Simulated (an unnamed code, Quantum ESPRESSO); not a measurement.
**Ca2Pb (Fm-3m): modes at Γ and the response to a field**

Which modes does Ca2Pb (Fm-3m) have at the zone centre?

Calculated with Quantum ESPRESSO 7.5; DFT PBEsol, scalar-relativistic, plane waves, GBRV ultrasoft pseudopotentials.

This is a report of a sequence of runs, with most program output left out.

In doubt: the program warns that the response may not be converged on this k-mesh (step 10), which bears on the force constants and all frequencies.

**1. The structure**

The structure is cubic, space group Fm-3m (No. 225). The conventional cell has a = 7.603 Å, b = 7.603 Å, c = 7.603 Å, α = 90.00°, β = 90.00°, γ = 90.00°. Ca has 4 Pb at 3.29 Å nearest. Pb has 8 Ca at 3.29 Å nearest. Farther neighbours are not listed.

Structure file:

```
Ca Pb
1.0
    -3.80157    0.00000    3.80157
     0.00000    3.80157    3.80157
    -3.80157    3.80157    0.00000
Ca Pb
2 1
Direct
  0.25000 0.25000 0.25000
  0.75000 0.75000 0.75000
  0.00000 0.00000 0.00000
```

**2. A probe with smearing**

Before anything dear is run, a loose run with smearing shows whether this is a metal and how far the cell is from rest.

Contents of probe.in:

```
&control
   calculation = 'scf'
   prefix = 'x'
   outdir = './tmp'
   pseudo_dir = './pseudo'
   tprnfor = .true.
   tstress = .true.
   verbosity = 'high'
/
&system
   ibrav = 2
   celldm(1) = 14.36786544
   nat = 3
   ntyp = 2
   ecutwfc = 40.0
   ecutrho = 240.0
   occupations = 'smearing'
   smearing = 'gaussian'
   degauss = 0.01
/
&electrons
   conv_thr = 1.0d-07
   mixing_beta = 0.7
   electron_maxstep = 100
/
ATOMIC_SPECIES
 Ca     40.0780  Ca.upf
 Pb    207.2000  Pb.upf
ATOMIC_POSITIONS crystal
 Ca     0.250000000   0.250000000   0.250000000
 Ca     0.750000000   0.750000000   0.750000000
 Pb     0.000000000   0.000000000   0.000000000
K_POINTS automatic
 4 4 4 0 0 0
```

The run is started by

```sh
$ OMP_NUM_THREADS=1 mpirun -n 4 pw.x -nk 4 -in probe.in > probe.out
```

This step gave:

| Item | Value |
| --- | --- |
| volume per atom | 36.63 Å³ |
| pressure | -0.9340 GPa |
| gap on the k-mesh | 0.6223 eV |

A gap of 0.62 eV opens on this mesh, so the crystal is taken as an insulator; the start stands at -0.93 GPa.

**3. Relaxation**

The harmonic expansion starts where the forces on the atoms vanish, and stress shifts the frequencies, so cell and atoms are relaxed with tight thresholds.

Contents of relax.in:

```
&control
   calculation = 'vc-relax'
   prefix = 'x'
   outdir = './tmp'
   pseudo_dir = './pseudo'
   tprnfor = .true.
   tstress = .true.
   forc_conv_thr = 2.0d-05
   etot_conv_thr = 1.0d-07
   nstep = 40
/
&system
   ibrav = 2
   celldm(1) = 14.36786544
   nat = 3
   ntyp = 2
   ecutwfc = 40.0
   ecutrho = 240.0
   occupations = 'fixed'
   nbnd = 19
/
&electrons
   conv_thr = 1.0d-11
   mixing_beta = 0.7
   electron_maxstep = 100
/
&ions
/
&cell
   press_conv_thr = 0.1
/
ATOMIC_SPECIES
 Ca     40.0780  Ca.upf
 Pb    207.2000  Pb.upf
ATOMIC_POSITIONS crystal
 Ca     0.250000000   0.250000000   0.250000000
 Ca     0.750000000   0.750000000   0.750000000
 Pb     0.000000000   0.000000000   0.000000000
K_POINTS automatic
 6 6 6 0 0 0
```

The run is started by

```sh
$ OMP_NUM_THREADS=1 mpirun -n 4 pw.x -nk 4 -in relax.in > relax.out
```

Relaxation path:

| step | energy less that of the first step (eV) | largest force (eV/Å) | pressure (GPa) | volume (Å³) |
| --- | --- | --- | --- | --- |
| 1 | 0.0000 | 0.0000 | -0.89 | 109.88 |
| 2 | -0.0026 | 0.0000 | -0.77 | 109.38 |
| 3 | -0.0057 | 0.0000 | -0.58 | 108.64 |
| 4 | -0.0087 | 0.0000 | -0.28 | 107.52 |
| 5 | -0.0096 | 0.0000 | 0.01 | 106.49 |
| 6 | -0.0096 | 0.0000 | 0.00 | 106.52 |
| 7 | -0.0093 | 0.0000 | 0.01 | 106.52 |

| conventional cell, symmetrised | before | after | change |
| --- | --- | --- | --- |
| a (Å) | 7.603 | 7.525 | -1.0 % |
| b (Å) | 7.603 | 7.525 | -1.0 % |
| c (Å) | 7.603 | 7.525 | -1.0 % |
| volume (Å³/atom) | 36.63 | 35.51 | -3.1 % |

Final coordinates:

```cif
data_structure
_symmetry_space_group_name_H-M 'P 1'
_symmetry_Int_Tables_number 1
_cell_length_a 5.3208
_cell_length_b 5.3208
_cell_length_c 5.3208
_cell_angle_alpha 60.000
_cell_angle_beta 60.000
_cell_angle_gamma 60.000
_cell_volume 106.52
loop_
_atom_site_label
_atom_site_type_symbol
_atom_site_fract_x
_atom_site_fract_y
_atom_site_fract_z
_atom_site_occupancy
Ca1 Ca 0.25000 0.25000 0.25000 1
Ca2 Ca 0.75000 0.75000 0.75000 1
Pb3 Pb 0.00000 0.00000 0.00000 1
```

The last row of the table of steps is pw.x's closing run on a basis chosen anew for the final cell, so its energy can jump.

This step gave:

```
volume per atom   : 35.51 Å³
pressure          : 0.006000 GPa
gap on the k-mesh : 0.6218 eV
```

The volume changes by -3.1 % from the cell with which this run began.

**4. Ground state**

Perturbation theory inherits every error of the wavefunctions, so the threshold is set near the limit of the arithmetic. With a gap, occupations are fixed, which also allows the response to an electric field.

Contents of scf.in:

```
&control
   calculation = 'scf'
   prefix = 'x'
   outdir = './tmp'
   pseudo_dir = './pseudo'
   tprnfor = .true.
   tstress = .true.
/
&system
   ibrav = 2
   celldm(1) = 14.21981338
   nat = 3
   ntyp = 2
   ecutwfc = 40.0
   ecutrho = 240.0
   occupations = 'fixed'
   nbnd = 19
/
&electrons
   conv_thr = 1.0d-12
   mixing_beta = 0.7
   electron_maxstep = 100
/
ATOMIC_SPECIES
 Ca     40.0780  Ca.upf
 Pb    207.2000  Pb.upf
ATOMIC_POSITIONS crystal
 Ca     0.250000000   0.250000000   0.250000000
 Ca     0.750000000   0.750000000   0.750000000
 Pb     0.000000000   0.000000000   0.000000000
K_POINTS automatic
 6 6 6 0 0 0
```

The run is started by

```sh
$ OMP_NUM_THREADS=1 mpirun -n 4 pw.x -nk 4 -in scf.in > scf.out
```

The cell stands at 0.0060 GPa, close enough for phonons.

**5. Linear response at Γ**

At q = 0 one unit cell holds all displacements; symmetry groups them into irreducible representations that are solved one by one. The response to a field gives ε∞ and the Born charges, which polar modes need.

Contents of ph.in:

```
phonons
&inputph
   prefix = 'x'
   outdir = './tmp'
   fildyn = 'g.dyn'
   tr2_ph = 1.0d-18
   epsil = .true.
/
0.000000000 0.000000000 0.000000000
```

The run is started by

```sh
$ OMP_NUM_THREADS=1 mpirun -n 4 ph.x -nk 4 -in ph.in > ph.out
```

Numbers from this step:

```yaml
miss_of_the_charge_sum_rule: 0.1155 e
largest_acoustic_frequency_at_the_zone_centre_before_the_sum_rule: -8.65 cm⁻¹
highest_optical_zone_centre_mode_no_lo_to_term: 169.3 cm⁻¹
lowest_optical_zone_centre_mode: 127.2 cm⁻¹
mean_high_frequency_dielectric_constant: 15.29
largest_born_charge_in_size_third_of_the_trace: 3.485 e
```

Optical modes; normalised displacements of the dynamical-matrix file. The modes at Γ (shares of kinetic energy by element, %):

| mode | frequency (cm⁻¹) | symmetry | Ca % | Pb % |
| --- | --- | --- | --- | --- |
| 1 | 127.2 | T1u | 72 | 28 |
| 2 | 127.2 | T1u | 72 | 28 |
| 3 | 127.2 | T1u | 72 | 28 |
| 4 | 169.3 | T2g | 100 | 0 |
| 5 | 169.3 | T2g | 100 | 0 |
| 6 | 169.3 | T2g | 100 | 0 |

Displacements in mode 3 (127.2 cm⁻¹), the largest set to 1:
```
Ca1 -0.25  0.33  1.00
Ca2 -0.25  0.33  1.00
Pb3  0.10 -0.13 -0.38
```

Displacements in mode 6 (169.3 cm⁻¹), the largest set to 1:
```
Ca1 -0.05  0.26  1.00
Ca2  0.05 -0.26 -1.00
Pb3  0.00  0.00  0.00
```

Born charge (rows field, columns displacement), before the sum rule (e), principal values of the symmetric part by kind of site:

| atom | atoms with these values | low | middle | high | mean |
| --- | --- | --- | --- | --- | --- |
| Ca1 | 2 | 1.68 | 1.68 | 1.68 | 1.68 |
| Pb3 | 1 | -3.48 | -3.48 | -3.48 | -3.48 |

In full for Ca1:

```
1.68 0.00 0.00
0.00 1.68 0.00
0.00 0.00 1.68
```

High-frequency dielectric tensor:

```
15.29  0.00  0.00
 0.00 15.29  0.00
 0.00  0.00 15.29
```

The acoustic modes at Γ come out as far as 8.7 cm⁻¹ from zero, where they should vanish, a small numerical error; the Born charges miss their sum rule by 0.12 e, too much: mesh or cutoff is short for the field response.

**6. Modes with the sum rule**

A rigid shift of the crystal must cost nothing, but grids and finite bases break this; the acoustic sum rule is imposed before the matrix is diagonalised again. With Born charges the intensities follow, and the static dielectric tensor.

Contents of dynmat.in:

```
&input
   fildyn = 'g.dyn'
   asr = 'simple'
   lperm = .true.
/
```

The run is started by

```sh
$ dynmat.x -in dynmat.in > dynmat.out
```

Read from the output:

* lowest optical zone-centre mode: 127.3 cm⁻¹
* mean static dielectric constant: 21.14

Zone-centre frequencies as printed; negative means imaginary. Modes:

| mode | frequency (cm⁻¹) |
| --- | --- |
| 1 | 0 |
| 2 | 0 |
| 3 | 0 |
| 4 | 127.3 |
| 5 | 127.3 |
| 6 | 127.3 |
| 7 | 169.3 |
| 8 | 169.3 |
| 9 | 169.3 |

Degenerate modes summed, no LO-TO term. Infrared lines, with heights relative to the strongest:

| position (cm⁻¹) | lines merged | label | IR intensity, relative |
| --- | --- | --- | --- |
| 127 | 3 | T1u | 100 |
| 169 | 3 | T2g | 0.0 |

Static dielectric tensor (ions relaxed, fixed cell):

```
21.14  0.00  0.00
 0.00 21.14  0.00
 0.00  0.00 21.14
```

The rule moves no optical mode by more than 0.2 cm⁻¹.

**7. Sum rules set otherwise: a sum rule for molecules or wires on a crystal**

This rule also removes rotations, which suits molecules and not a crystal; it is tried to see the harm.

Contents of dynmat.in:

```
&input
   fildyn = 'g.dyn'
   asr = 'zero-dim'
   lperm = .true.
/
```

The run is started by

```sh
$ dynmat.x -in dynmat.in > dynmat.out
```

The program raised no error, yet the settings are not those of a careful run.

The fault: a sum rule for molecules or wires on a crystal; 2 optical modes are projected out to zero frequency, as if they were rotations, and the static dielectric tensor is spoilt.

For a crystal the rule has to be 'simple' or 'crystal'.

Zone-centre frequencies as printed; negative means imaginary. Modes:

| mode | frequency (cm⁻¹) |
| --- | --- |
| 1 | 0 |
| 2 | 0 |
| 3 | 0 |
| 4 | 0 |
| 5 | 0 |
| 6 | 126.7 |
| 7 | 155.1 |
| 8 | 155.1 |
| 9 | 169.3 |

**8. Sum rules set otherwise (asr crystal)**

The rule can be imposed in more than one way; the choices should agree where the raw error is small.

Contents of dynmat.in:

```
&input
   fildyn = 'g.dyn'
   asr = 'crystal'
   lperm = .true.
/
```

The run is started by

```sh
$ dynmat.x -in dynmat.in > dynmat.out
```

This step gave:

| Item | Value |
| --- | --- |
| lowest optical zone-centre mode | 126.7 cm⁻¹ |
| mean static dielectric constant | 21.20 |

Zone-centre frequencies as printed; negative means imaginary. Modes:

| mode | frequency (cm⁻¹) |
| --- | --- |
| 1 | 0 |
| 2 | 0 |
| 3 | 0 |
| 4 | 126.7 |
| 5 | 126.7 |
| 6 | 126.7 |
| 7 | 169.3 |
| 8 | 169.3 |
| 9 | 169.3 |

Against the first rule no mode moves by more than 0.7 cm⁻¹.

**9. The LO-TO splitting (1 0 0)**

A longitudinal polar mode sets up a macroscopic field that stiffens it; the term hangs on the direction from which q goes to zero.

Contents of dynmat.in:

```
&input
   fildyn = 'g.dyn'
   asr = 'simple'
   q(1) = 1.0
   q(2) = 0.0
   q(3) = 0.0
/
```

The run is started by

```sh
$ dynmat.x -in dynmat.in > dynmat.out
```

This step gave:

* highest mode moved by the LO-TO term: 149.7 cm⁻¹

Zone-centre frequencies as printed; negative means imaginary. Modes:

| mode | frequency (cm⁻¹) |
| --- | --- |
| 1 | 0 |
| 2 | 0 |
| 3 | 0 |
| 4 | 127.3 |
| 5 | 127.3 |
| 6 | 149.7 |
| 7 | 169.3 |
| 8 | 169.3 |
| 9 | 169.3 |

The field moves one mode, from 127 to 150 cm⁻¹; the others stay.

**10. Cross-check with the unnamed code**

The same cell goes through another code, with its own cutoff. It uses its own PAW datasets, so the potentials differ. Its k mesh is centred on Γ.

This step: DFT PBEsol, scalar-relativistic, plane waves, PAW (unnamed code).

Contents of input.yaml:

```yaml
crystal:
  lattice:
    - [-3.7624005919, 0.0, 3.7624005919]
    - [0.0, 3.7624005919, 3.7624005919]
    - [-3.7624005919, 3.7624005919, 0.0]
  atoms:
    - { symbol: Ca, position: [0.25, 0.25, 0.25] }
    - { symbol: Ca, position: [0.75, 0.75, 0.75] }
    - { symbol: Pb, position: [0.0, 0.0, 0.0] }
kpoints:
  mp_grid: { grid: [6, 6, 6] }
hamiltonian:
  xc: pbesol
scf:
  occupations: { method: fixed }
output:
  eigenvalues: true
phonons:
  method: dfpt
  dielectric: true
  rigid_motions: translations
  raman: true
```

The run is started by

```sh
$ dft run input.yaml --threads 4 --pin off --max-ram 8192MiB --backend cpu --events-out ev --progress --plain --runs-dir out
```

It took 6.8 min on 4 threads; peak memory 1.2 GiB.

This step gave:

* gap on the k-mesh: 0.6210 eV
* sum-rule residual before enforcement: 3.40e-5 eV/Å²
* miss of the charge sum rule: 2.06e-4 e
* estimated error of the dielectric tensor: 0.05131
* estimated error of the Born charges: 0.02377 e
* highest optical zone-centre mode (no LO-TO term): 169.4 cm⁻¹
* lowest optical zone-centre mode: 127.5 cm⁻¹
* mean high-frequency dielectric constant: 13.32
* largest Born charge in size (third of the trace): 3.325 e
* mean static dielectric constant: 18.75
* highest mode moved by the LO-TO term: 151.3 cm⁻¹

Transverse modes. Lines of the infrared spectrum (strongest = 100):

| position (cm⁻¹) | label | IR intensity ((D/Å)²/amu), degenerate modes summed, relative |
| --- | --- | --- |
| 128 | T1u | 100 |
| 169 | T2g | 0.0 |

Activity x (w_L - w)^4 (n + 1)/w, 532 nm, 300 K. Raman lines, with heights relative to the strongest:

| position (cm⁻¹) | label | Stokes intensity, strongest 100 |
| --- | --- | --- |
| 128 | T1u | 0.0 |
| 169 | T2g | 100 |

The log warns that the force constants on this k mesh are to be taken as unconverged.

**11. The two compared: QE GBRV and the unnamed code, PAW**

Worked out from the results:

```yaml
root_mean_square_difference: 0.17 cm⁻¹
largest_difference: 0.22 cm⁻¹
```

Frequencies side by side, by row:

| q (reciprocal lattice) | mode | QE GBRV (cm⁻¹) | unnamed code, PAW (cm⁻¹) |
| --- | --- | --- | --- |
| 0 0 0 | 1 | 0 | 0 |
| 0 0 0 | 2 | 0 | 0 |
| 0 0 0 | 3 | 0 | 0 |
| 0 0 0 | 4 | 127.3 | 127.5 |
| 0 0 0 | 5 | 127.3 | 127.5 |
| 0 0 0 | 6 | 127.3 | 127.5 |
| 0 0 0 | 7 | 169.3 | 169.4 |
| 0 0 0 | 8 | 169.3 | 169.4 |
| 0 0 0 | 9 | 169.3 | 169.4 |

The two runs side by side. Further quantities:

| quantity | QE GBRV | unnamed code, PAW |
| --- | --- | --- |
| mean ε∞ | 15.29 | 13.32 |
| largest Born charge in size (e; the first before, the second after the charge sum rule) | 3.485 | 3.325 |

At the zone centre the largest difference (acoustic modes at Γ apart) is 0.1 % of the highest mode; ε∞ differs by 15 %.

**12. Outcome**

```json
{"space group after relaxation": "Fm-3m", "volume per atom": "35.5 Å³", "gap on the k-mesh": "0.622 eV", "highest optical zone-centre mode (no LO-TO term)": "169.3 cm⁻¹", "lowest optical zone-centre mode": "127.3 cm⁻¹", "highest mode moved by the LO-TO term (probably not converged in the k mesh)": "149.7 cm⁻¹", "mean high-frequency dielectric constant (probably not converged in the k mesh)": "15.3", "largest Born charge in size (third of the trace) (probably not converged in the k mesh)": "3.48 e", "mean static dielectric constant (probably not converged in the k mesh)": "21.1", "imaginary optical modes at the zone centre (no q mesh in this session)": "none", "largest difference from the unnamed code, PAW": "0.22 cm⁻¹"}
```

What this shows: At the PBEsol level the optical modes of Ca2Pb (Fm-3m) at the zone centre (no LO-TO term) run from 127 to 169 cm⁻¹. Along the directions run, the highest mode that the macroscopic field moves lies at 150 cm⁻¹. Lattice motion raises the mean dielectric constant from 15.29 to 21.14. The Born charges miss their sum rule by 0.12 e, a sign that the k mesh or the cutoff is short for the field response. The Raman intensities rest on static tensors of the transverse modes; green light lies near or above this gap, where resonance changes them. ε∞, the Born charges and what follows from them are probably not converged in the k mesh. Of the 6 optical modes, 3 are infrared active alone and 3 are Raman active alone; inversion symmetry keeps the two sets apart. QE GBRV and the unnamed code, PAW agree to 0.22 cm⁻¹ (0.1 % of the highest mode compared) on all solved modes but the acoustic ones at Γ, without the LO-TO term. The highest LO mode, which hangs on the field response, is 150 against 151 cm⁻¹. The mean ε∞ is 15.29 against 13.32: the first is summed on the ground state's k mesh, while the unnamed code refines the mesh of its field response, and the potentials differ. These are harmonic frequencies at zero temperature: anharmonic shifts and linewidths and thermal expansion are left out. Spin-orbit coupling is left out, which can matter for the heavy elements here. The unnamed code's log warns that force constants on this k mesh are to be taken as unconverged, an error that the frequencies of both programs share. The structure comes from a database and need not be the phase that is stable at ambient conditions.

[Host names and launcher messages were left out of these logs when they were recorded.]

[Logs are printed without paths, hosts, clocks, repeated set-up lines and the standing remarks that a program may print on its own settings, such as how far it seeks lower states.]

[Hosts, paths, dates, database ids (printed as entryN), source tags and the programs' standing remarks are cut or masked in the printed files.]
